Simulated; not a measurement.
Computed results, one entry a study.

### KTe (P6_3/mmc): relaxation for a chemical potential

It takes space group P6_3/mmc (No. 194, hexagonal). The conventional cell has a = 5.553 Å, b = 5.553 Å, c = 11.989 Å, α = 90.00°, β = 90.00°, γ = 120.00°. Nearest to K lie 6 Te at 3.58 Å. Nearest to K lie 6 Te at 3.50 Å. Te has 1 Te at 2.81 Å and 6 K at 3.50 to 3.58 Å nearest. Farther neighbours and most contacts between anions are not listed.

* method: plane-wave PAW DFT, PBEsol; relaxation of a reference phase for chemical potentials; PAW set soft_1
* program: unnamed code
* settings: cutoff 420 eV, 6×6×3 k-mesh, smearing width 0.01 eV, PAW set soft 1
* cost: 1 run, 15 s in all on 4 threads of Arm Neoverse V2, shared host (the runs of this entry)
* formation energy from K (bcc) and Te (trigonal tellurium): -0.800 eV/atom
* volume per atom, start and end: 42.13 and 40.02 Å³
* cell vectors at the end, lengths: 5.553, 5.553, 11.989 Å

The cell shrank by 5.0 % in volume. First to last step the energy falls by 0.033 eV, across changes of basis; the largest move, 0.031 Å, is that of Te7 and 3 other atoms alike.

**Te4Pt3 (R-3m) as a reference phase**

It takes space group R-3m (No. 166, trigonal). Conventional cell: a = 3.996 Å, b = 3.996 Å, c = 35.177 Å, α = 90.00°, β = 90.00°, γ = 120.00°. Nearest to Te lie 3 Pt at 2.61 Å. Nearest to Te lie 3 Pt at 2.68 Å. Nearest to Pt lie 3 Te at 2.61 Å and 3 Pt at 2.71 Å. Nearest to Pt lie 6 Te at 2.68 Å. Farther neighbours and most contacts between anions are not listed.

```xyz
7
Lattice="1.9979 1.1535 11.7257 -1.9979 1.1535 11.7257 0.0000 -2.3070 11.7257" Properties=species:S:1:pos:R:3 pbc="T T T"
Te    0.0000    0.0000    1.9272
Te    0.0000    0.0000   33.2498
Te    0.0000    0.0000    7.2296
Te    0.0000    0.0000   27.9474
Pt    0.0000    0.0000   12.4407
Pt    0.0000    0.0000   17.5885
Pt    0.0000    0.0000   22.7362
```

- method: plane-wave PAW DFT, PBEsol; relaxation of a reference phase for chemical potentials; PAW set soft_1
- program: unnamed code
- settings: cutoff 420 eV, 11×11×11 k-mesh, smearing width 0.05 eV, PAW set soft 1
- cost: 1 run, 1.8 min in all on 4 threads of Arm Neoverse V2, shared host (the runs of this entry)
- formation energy from Te (trigonal tellurium) and Pt (fcc): -0.381 eV/atom
- volume per atom, start and end: 24.43 and 23.16 Å³
- cell vectors at the end, lengths: 11.950, 11.950, 11.950 Å

The cell shrank by 5.2 % in volume. From the first step to the last the energy fell by 0.082 eV, across changes of basis, and the largest move was 0.07 Å (Te1 and 1 other atom alike).

[Logs are printed without paths, hosts, clocks, repeated set-up lines and the standing remarks that a program may print on its own settings, such as how far it seeks lower states.]

[Hosts, paths, dates, database ids (printed as entryN), source tags and the programs' standing remarks are cut or masked in the printed files.]
